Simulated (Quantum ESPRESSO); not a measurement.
## BN (F-43m): what a setting does to the phonons

Aim: how the phonons of BN (F-43m) move with one setting, and at what cost.

Main program and level: Quantum ESPRESSO 7.5; DFT LDA, scalar-relativistic, plane waves, PseudoDojo norm-conserving pseudopotentials.

Report form: the programs' logs are mostly left out.

## (1) Starting point

The structure is cubic, space group F-43m (No. 216). The conventional cell has a = 3.626 Å, b = 3.626 Å, c = 3.626 Å, α = 90.00°, β = 90.00°, γ = 90.00°. B has 4 N at 1.57 Å nearest. Nearest to N lie 4 B at 1.57 Å. Farther neighbours and most contacts between anions are not listed.

## (2) A probe with smearing

Before anything dear is run, a loose run with smearing shows whether this is a metal and how far the cell is from rest.

The input, probe.in:

```
&CONTROL
  calculation = 'scf'
  prefix      = 'x'
  outdir      = './tmp'
  pseudo_dir  = './pseudo'
  tprnfor     = .true.
  tstress     = .true.
  verbosity   = 'high'
/
&SYSTEM
  ibrav       = 0
  nat         = 2
  ntyp        = 2
  ecutwfc     = 92.0
  occupations = 'smearing'
  smearing    = 'gaussian'
  degauss     = 0.01
/
&ELECTRONS
  conv_thr         = 1.0d-07
  mixing_beta      = 0.7
  electron_maxstep = 100
/
ATOMIC_SPECIES
 B      10.8100  B.upf
 N      14.0070  N.upf
CELL_PARAMETERS angstrom
    -1.813001000    0.000000000    1.813001000
     0.000000000    1.813001000    1.813001000
    -1.813001000    1.813001000    0.000000000
ATOMIC_POSITIONS crystal
 B      0.000000000   0.000000000   0.000000000
 N      0.750000000   0.750000000   0.750000000
K_POINTS automatic
 8 8 8 0 0 0
```

The run is started by

```
$ OMP_NUM_THREADS=1 mpirun -n 4 pw.x -nk 4 -in probe.in > probe.out
```

Run time: 1.6 s. Hardware: 4 MPI ranks of Arm Neoverse V1, shared host.

This step gave:

```
volume per atom   : 5.959 Å³
pressure          : -13.91 GPa
gap on the k-mesh : 4.406 eV
```

A gap of 4.4 eV opens on this mesh, so the crystal is taken as an insulator; the start stands at -14 GPa.

## (3) Relaxing the cell and atoms

The relaxation runs at a cutoff a fifth above that of the response, since stress converges more slowly with the basis than frequencies do. Forces and stress are brought to rest with tight thresholds.

The input, relax.in:

```
&CONTROL
  calculation   = 'vc-relax'
  prefix        = 'x'
  outdir        = './tmp'
  pseudo_dir    = './pseudo'
  tprnfor       = .true.
  tstress       = .true.
  forc_conv_thr = 2.0d-05
  etot_conv_thr = 1.0d-07
  nstep         = 40
/
&SYSTEM
  ibrav       = 0
  nat         = 2
  ntyp        = 2
  ecutwfc     = 110
  occupations = 'fixed'
  nbnd        = 6
/
&ELECTRONS
  conv_thr         = 1.0d-11
  mixing_beta      = 0.7
  electron_maxstep = 100
/
&IONS
/
&CELL
  press_conv_thr = 0.2
/
ATOMIC_SPECIES
 B      10.8100  B.upf
 N      14.0070  N.upf
CELL_PARAMETERS angstrom
    -1.813001000    0.000000000    1.813001000
     0.000000000    1.813001000    1.813001000
    -1.813001000    1.813001000    0.000000000
ATOMIC_POSITIONS crystal
 B      0.000000000   0.000000000   0.000000000
 N      0.750000000   0.750000000   0.750000000
K_POINTS automatic
 10 10 10 0 0 0
```

The run is started by

```
$ OMP_NUM_THREADS=1 mpirun -n 4 pw.x -nk 4 -in relax.in > relax.out
```

Wall time 13 s (4 MPI ranks).

The run stopped without converging: the BFGS search stopped short of its thresholds.

Forces and stress had fallen to the noise beside the minimum, so the last cell was taken on.

Over 6 steps the volume went from 5.959 to 5.742 Å³ an atom and the energy fell by 9.67 meV an atom.

## (4) Ground state

Perturbation theory inherits every error of the wavefunctions, so the threshold is set near the limit of the arithmetic. With a gap, occupations are fixed, which also allows the response to an electric field.

The input, scf.in:

```
&CONTROL
  calculation = 'scf'
  prefix      = 'x'
  outdir      = './tmp'
  pseudo_dir  = './pseudo'
  tprnfor     = .true.
  tstress     = .true.
/
&SYSTEM
  ibrav       = 0
  nat         = 2
  ntyp        = 2
  ecutwfc     = 92.0
  occupations = 'fixed'
  nbnd        = 6
/
&ELECTRONS
  conv_thr         = 1.0d-12
  mixing_beta      = 0.7
  electron_maxstep = 100
/
ATOMIC_SPECIES
 B      10.8100  B.upf
 N      14.0070  N.upf
CELL_PARAMETERS angstrom
    -1.790680992    0.000000000    1.790680992
     0.000000000    1.790680992    1.790680992
    -1.790680992    1.790680992    0.000000000
ATOMIC_POSITIONS crystal
 B      0.000000000   0.000000000   0.000000000
 N      0.750000000   0.750000000   0.750000000
K_POINTS automatic
 12 12 12 0 0 0
```

The run is started by

```
$ OMP_NUM_THREADS=1 mpirun -n 4 pw.x -nk 4 -in scf.in > scf.out
```

It took 3.9 s on 4 MPI ranks; 15 s of CPU time.

Numbers from this step:

```
volume per atom   : 5.742 Å³
pressure          : 0.02800 GPa
gap on the k-mesh : 4.457 eV
```

The cell stands at 0.028 GPa, close enough for phonons.

## (5) Linear response at Γ

At q = 0 one unit cell holds all displacements; symmetry groups them into irreducible representations that are solved one by one. The response to a field gives ε∞ and the Born charges, which polar modes need.

The input, ph.in:

```
phonons
&INPUTPH
  prefix = 'x'
  outdir = './tmp'
  fildyn = 'g.dyn'
  tr2_ph = 1.0d-18
  epsil  = .true.
/
0.000000000000 0.000000000000 0.000000000000
```

The run is started by

```
$ OMP_NUM_THREADS=1 mpirun -n 4 ph.x -nk 4 -in ph.in > ph.out
```

Elapsed: 33 s, on 4 MPI ranks; 2.2 min of CPU time.

This step gave:

```
miss of the charge sum rule                                       : 3.00e-5 e
largest acoustic frequency at the zone centre before the sum rule : -2.32 cm⁻¹
highest optical zone-centre mode (no LO-TO term)                  : 1069 cm⁻¹
lowest optical zone-centre mode                                   : 1069 cm⁻¹
mean high-frequency dielectric constant                           : 4.507
largest Born charge in size (third of the trace)                  : 1.878 e
```

Born charge (rows field, columns displacement), before the sum rule (e), principal values of the symmetric part by kind of site:

| atom | atoms with these values | low | middle | high | mean |
| --- | --- | --- | --- | --- | --- |
| B1 | 1 | 1.88 | 1.88 | 1.88 | 1.88 |
| N2 | 1 | -1.88 | -1.88 | -1.88 | -1.88 |

In full for N2:

```
-1.88  0.00  0.00
 0.00 -1.88  0.00
 0.00  0.00 -1.88
```

High-frequency dielectric tensor:

```
4.51 0.00 0.00
0.00 4.51 0.00
0.00 0.00 4.51
```

The acoustic modes at Γ come out as far as 2.3 cm⁻¹ from zero, where they should vanish, a small numerical error; the Born charges miss their sum rule by 3.0e-5 e, which is good.

## (6) Zone-centre analysis

A rigid shift of the crystal must cost nothing, but grids and finite bases break this; the acoustic sum rule is imposed before the matrix is diagonalised again. With Born charges the intensities follow, and the static dielectric tensor.

The input, dynmat.in:

```
&INPUT
  fildyn = 'g.dyn'
  asr    = 'simple'
  fileig = 'dynmat.eig'
  lperm  = .true.
/
```

The run is started by

```
$ dynmat.x -in dynmat.in > dynmat.out
```

Run time: 0.47 s. Hardware: 1 thread.

Read from the output:

| Item | Value |
| --- | --- |
| mean static dielectric constant | 6.677 |

Unit eigenvectors of the mass-weighted matrix after the sum rule; no LO-TO term. The modes at Γ (shares of kinetic energy by element, %):

| mode | frequency (cm⁻¹) | symmetry | B % | N % |
| --- | --- | --- | --- | --- |
| 1 | 0.0 | acoustic | 44 | 56 |
| 2 | 0.0 | acoustic | 44 | 56 |
| 3 | 0.0 | acoustic | 44 | 56 |
| 4 | 1068.6 | T2 | 56 | 44 |
| 5 | 1068.6 | T2 | 56 | 44 |
| 6 | 1068.6 | T2 | 56 | 44 |

Displacements in mode 4 (1068.6 cm⁻¹), the largest set to 1:
```
B1   0.00  1.00  0.00
N2   0.00 -0.77  0.00
```

Degenerate modes summed, no LO-TO term. Lines of the infrared spectrum (strongest = 100):

| position (cm⁻¹) | lines merged | label | IR intensity, relative |
| --- | --- | --- | --- |
| 1069 | 3 | T2 | 100 |

Static dielectric tensor (ions relaxed, fixed cell):

```
6.68 0.00 0.00
0.00 6.68 0.00
0.00 0.00 6.68
```

The rule moves no optical mode by more than 0.1 cm⁻¹.

## (7) Modes along a direction of q (1 0 0)

A longitudinal polar mode sets up a macroscopic field that stiffens it; the term hangs on the direction from which q goes to zero.

The input, dynmat.in:

```
&INPUT
  fildyn = 'g.dyn'
  asr    = 'simple'
  fileig = 'dynmat.eig'
  q(1)   = 1.0
  q(2)   = 0.0
  q(3)   = 0.0
/
```

The run is started by

```
$ dynmat.x -in dynmat.in > dynmat.out
```

Elapsed: 0.45 s, on 1 thread.

This step gave:

```yaml
highest_mode_moved_by_the_lo_to_term: 1301 cm⁻¹
```

Zone-centre frequencies as printed; negative means imaginary. Modes:

| mode | frequency (cm⁻¹) |
| --- | --- |
| 1 | 0 |
| 2 | 0 |
| 3 | 0 |
| 4 | 1069 |
| 5 | 1069 |
| 6 | 1301 |

The field moves one mode, from 1069 to 1301 cm⁻¹; the others stay.

## (8) Ground state, k mesh 4×4×4

The response is a sum over the zone, so the k mesh is scanned at a fixed cell.

scf.in: that of step 4 with these lines changed.

```diff
@@ -32,2 +32,2 @@
 K_POINTS automatic
- 12 12 12 0 0 0
+ 4 4 4 0 0 0
```

The run is started by

```
$ OMP_NUM_THREADS=1 mpirun -n 4 pw.x -nk 4 -in scf.in > scf.out
```

The job ended after 1.3 s (4 MPI ranks).

## (9) Linear response at Γ, k mesh 4×4×4

It starts from a fresh copy of the ground state of step 8.

ph.in: that of step 5 with these lines changed.

```diff
@@ -4,3 +4,3 @@
   outdir = './tmp'
-  fildyn = 'g.dyn'
+  fildyn = 's.dyn'
   tr2_ph = 1.0d-18
```

The run is started by

```
$ OMP_NUM_THREADS=1 mpirun -n 4 ph.x -nk 4 -in ph.in > ph.out
```

Wall time 5.2 s (4 MPI ranks).

## (10) Self-consistent run for the response, k mesh 6×6×6

scf.in: that of step 8 with these lines changed.

```diff
@@ -32,2 +32,2 @@
 K_POINTS automatic
- 4 4 4 0 0 0
+ 6 6 6 0 0 0
```

The run is started by

```
$ OMP_NUM_THREADS=1 mpirun -n 4 pw.x -nk 4 -in scf.in > scf.out
```

Elapsed: 1.6 s, on 4 MPI ranks; 6.3 s of CPU time.

## (11) Linear response at Γ, k mesh 6×6×6

It starts from a fresh copy of the ground state of step 10.

ph.in is that of step 9.

The run is started by

```
$ OMP_NUM_THREADS=1 mpirun -n 4 ph.x -nk 4 -in ph.in > ph.out
```

It took 8.6 s on 4 MPI ranks.

## (12) Ground state, k mesh 8×8×8

scf.in: that of step 10 with these lines changed.

```diff
@@ -32,2 +32,2 @@
 K_POINTS automatic
- 6 6 6 0 0 0
+ 8 8 8 0 0 0
```

The run is started by

```
$ OMP_NUM_THREADS=1 mpirun -n 4 pw.x -nk 4 -in scf.in > scf.out
```

The job ended after 2.1 s (4 MPI ranks).

## (13) Zone-centre response, k mesh 8×8×8

It starts from a fresh copy of the ground state of step 12.

ph.in is that of step 11.

The run is started by

```
$ OMP_NUM_THREADS=1 mpirun -n 4 ph.x -nk 4 -in ph.in > ph.out
```

The job ended after 16 s (4 MPI ranks).

## (14) Ground state, k mesh 10×10×10

scf.in: that of step 12 with these lines changed.

```diff
@@ -32,2 +32,2 @@
 K_POINTS automatic
- 8 8 8 0 0 0
+ 10 10 10 0 0 0
```

The run is started by

```
$ OMP_NUM_THREADS=1 mpirun -n 4 pw.x -nk 4 -in scf.in > scf.out
```

It took 3.2 s on 4 MPI ranks; 13 s of CPU time.

## (15) Zone-centre response, k mesh 10×10×10

It starts from a fresh copy of the ground state of step 14.

ph.in is that of step 13.

The run is started by

```
$ OMP_NUM_THREADS=1 mpirun -n 4 ph.x -nk 4 -in ph.in > ph.out
```

It took 22 s on 4 MPI ranks.

## (16) Linear response at Γ, k mesh 12×12×12

It starts from a fresh copy of the ground state of step 4.

ph.in is that of step 15.

Elapsed: 33 s, on 4 MPI ranks.

The highest optical mode without the LO-TO term lies at 1068.6 cm⁻¹, +0.0 from the run before.

## (17) Ground state, k mesh 14×14×14

scf.in: that of step 14 with these lines changed.

```diff
@@ -32,2 +32,2 @@
 K_POINTS automatic
- 10 10 10 0 0 0
+ 14 14 14 0 0 0
```

The run is started by

```
$ OMP_NUM_THREADS=1 mpirun -n 4 pw.x -nk 4 -in scf.in > scf.out
```

It took 5.2 s on 4 MPI ranks; 20 s of CPU time.

## (18) Linear response at Γ, k mesh 14×14×14

It starts from a fresh copy of the ground state of step 17.

ph.in is that of step 16.

The run is started by

```
$ OMP_NUM_THREADS=1 mpirun -n 4 ph.x -nk 4 -in ph.in > ph.out
```

It took 47 s on 4 MPI ranks.

The highest optical mode without the LO-TO term lies at 1068.6 cm⁻¹, +0.0 from the run before.

## (19) Self-consistent run for the response, k mesh 16×16×16

scf.in: that of step 17 with these lines changed.

```diff
@@ -32,2 +32,2 @@
 K_POINTS automatic
- 14 14 14 0 0 0
+ 16 16 16 0 0 0
```

The run is started by

```
$ OMP_NUM_THREADS=1 mpirun -n 4 pw.x -nk 4 -in scf.in > scf.out
```

Run time: 7.7 s. Hardware: 4 MPI ranks.

## (20) Zone-centre response, k mesh 16×16×16

It starts from a fresh copy of the ground state of step 19.

ph.in is that of step 18.

The run is started by

```
$ OMP_NUM_THREADS=1 mpirun -n 4 ph.x -nk 4 -in ph.in > ph.out
```

Run time: 66 s. Hardware: 4 MPI ranks; 4.4 min of CPU time.

The highest optical mode without the LO-TO term lies at 1068.6 cm⁻¹, +0.0 from the run before.

## (21) The series together: k divisions

No sum rule. Series, by row:

| k divisions (longest) | mode 1 (cm⁻¹) | mode 2 (cm⁻¹) | mode 3 (cm⁻¹) | mode 4 (cm⁻¹) | mode 5 (cm⁻¹) | mode 6 (cm⁻¹) | mean ε∞ | pressure (GPa) | CPU time (s) |
| --- | --- | --- | --- | --- | --- | --- | --- | --- | --- |
| 4 | -2.27 | -2.27 | -2.27 | 1074 | 1074 | 1074 | 5.126 | 0.68 | 24.9 |
| 6 | 1.75 | 1.75 | 1.75 | 1069 | 1069 | 1069 | 4.603 | 0.07 | 40.1 |
| 8 | -2.76 | -2.76 | -2.76 | 1069 | 1069 | 1069 | 4.521 | 0.03 | 70 |
| 10 | 0.76 | 0.76 | 0.76 | 1069 | 1069 | 1069 | 4.508 | 0.03 | 101.3 |
| 12 | -2.32 | -2.32 | -2.32 | 1069 | 1069 | 1069 | 4.507 | 0.03 | 146.4 |
| 14 | -2.03 | -2.03 | -2.03 | 1069 | 1069 | 1069 | 4.506 | 0.03 | 208.4 |
| 16 | -0.69 | -0.69 | -0.69 | 1069 | 1069 | 1069 | 4.506 | 0.03 | 295.3 |

Shifts of the modes along the series. Frequency less that of the tightest run, optical mode 1 against k divisions:

| k divisions | frequency less that of the tightest run, optical mode 1 (cm⁻¹) |
| --- | --- |
| 4.00 | 5.78 |
| 6.00 | 0.55 |
| 8.00 | 0.05 |
| 10.00 | 0 |
| 12.00 | 0 |
| 14.00 | 0 |
| 16.00 | 0 |

The optical modes lie up to 5.8 cm⁻¹ from the reference run of the series, and 0.00 cm⁻¹ in the run next to it. These are the frequencies of ph.x before the sum rule.

## (22) What came out

- volume per atom: 5.74 Å³
- gap on the k-mesh: 4.46 eV
- highest optical zone-centre mode (no LO-TO term): 1069 cm⁻¹
- highest mode moved by the LO-TO term: 1301 cm⁻¹
- mean high-frequency dielectric constant: 4.51
- largest Born charge in size (third of the trace): 1.88 e
- mean static dielectric constant: 6.68
- imaginary optical modes at the zone centre (no q mesh in this session): none
- shift between the two tightest values of k divisions: 0 cm⁻¹

What this shows: The step to the tightest k divisions moves no mode (acoustic ones at Γ apart) by more than 0.05 cm⁻¹, and from k divisions 6 on these modes hold within 1 cm⁻¹ of the tightest run. Over the series in k divisions the highest listed mode runs from 1068.6 to 1074.4 cm⁻¹ and the CPU time spans a factor of 12. At the LDA level the optical modes of BN (F-43m) at the zone centre (no LO-TO term) lie at 1069 cm⁻¹. Along the directions run, the highest mode that the macroscopic field moves lies at 1301 cm⁻¹. Lattice motion raises the mean dielectric constant from 4.507 to 6.677. The Lyddane-Sachs-Teller relation holds: (ωLO/ωTO)² is 1.48 and ε₀/ε∞ is 1.48. These are harmonic frequencies at zero temperature: anharmonic shifts and linewidths and thermal expansion are left out. The structure comes from a database and need not be the phase that is stable at ambient conditions.

[Host names and launcher messages were left out of these logs when they were recorded.]

[Logs are printed without paths, hosts, clocks, repeated set-up lines and the standing remarks that a program may print on its own settings, such as how far it seeks lower states.]

[Hosts, paths, dates, database ids (printed as entryN), source tags and the programs' standing remarks are cut or masked in the printed files.]
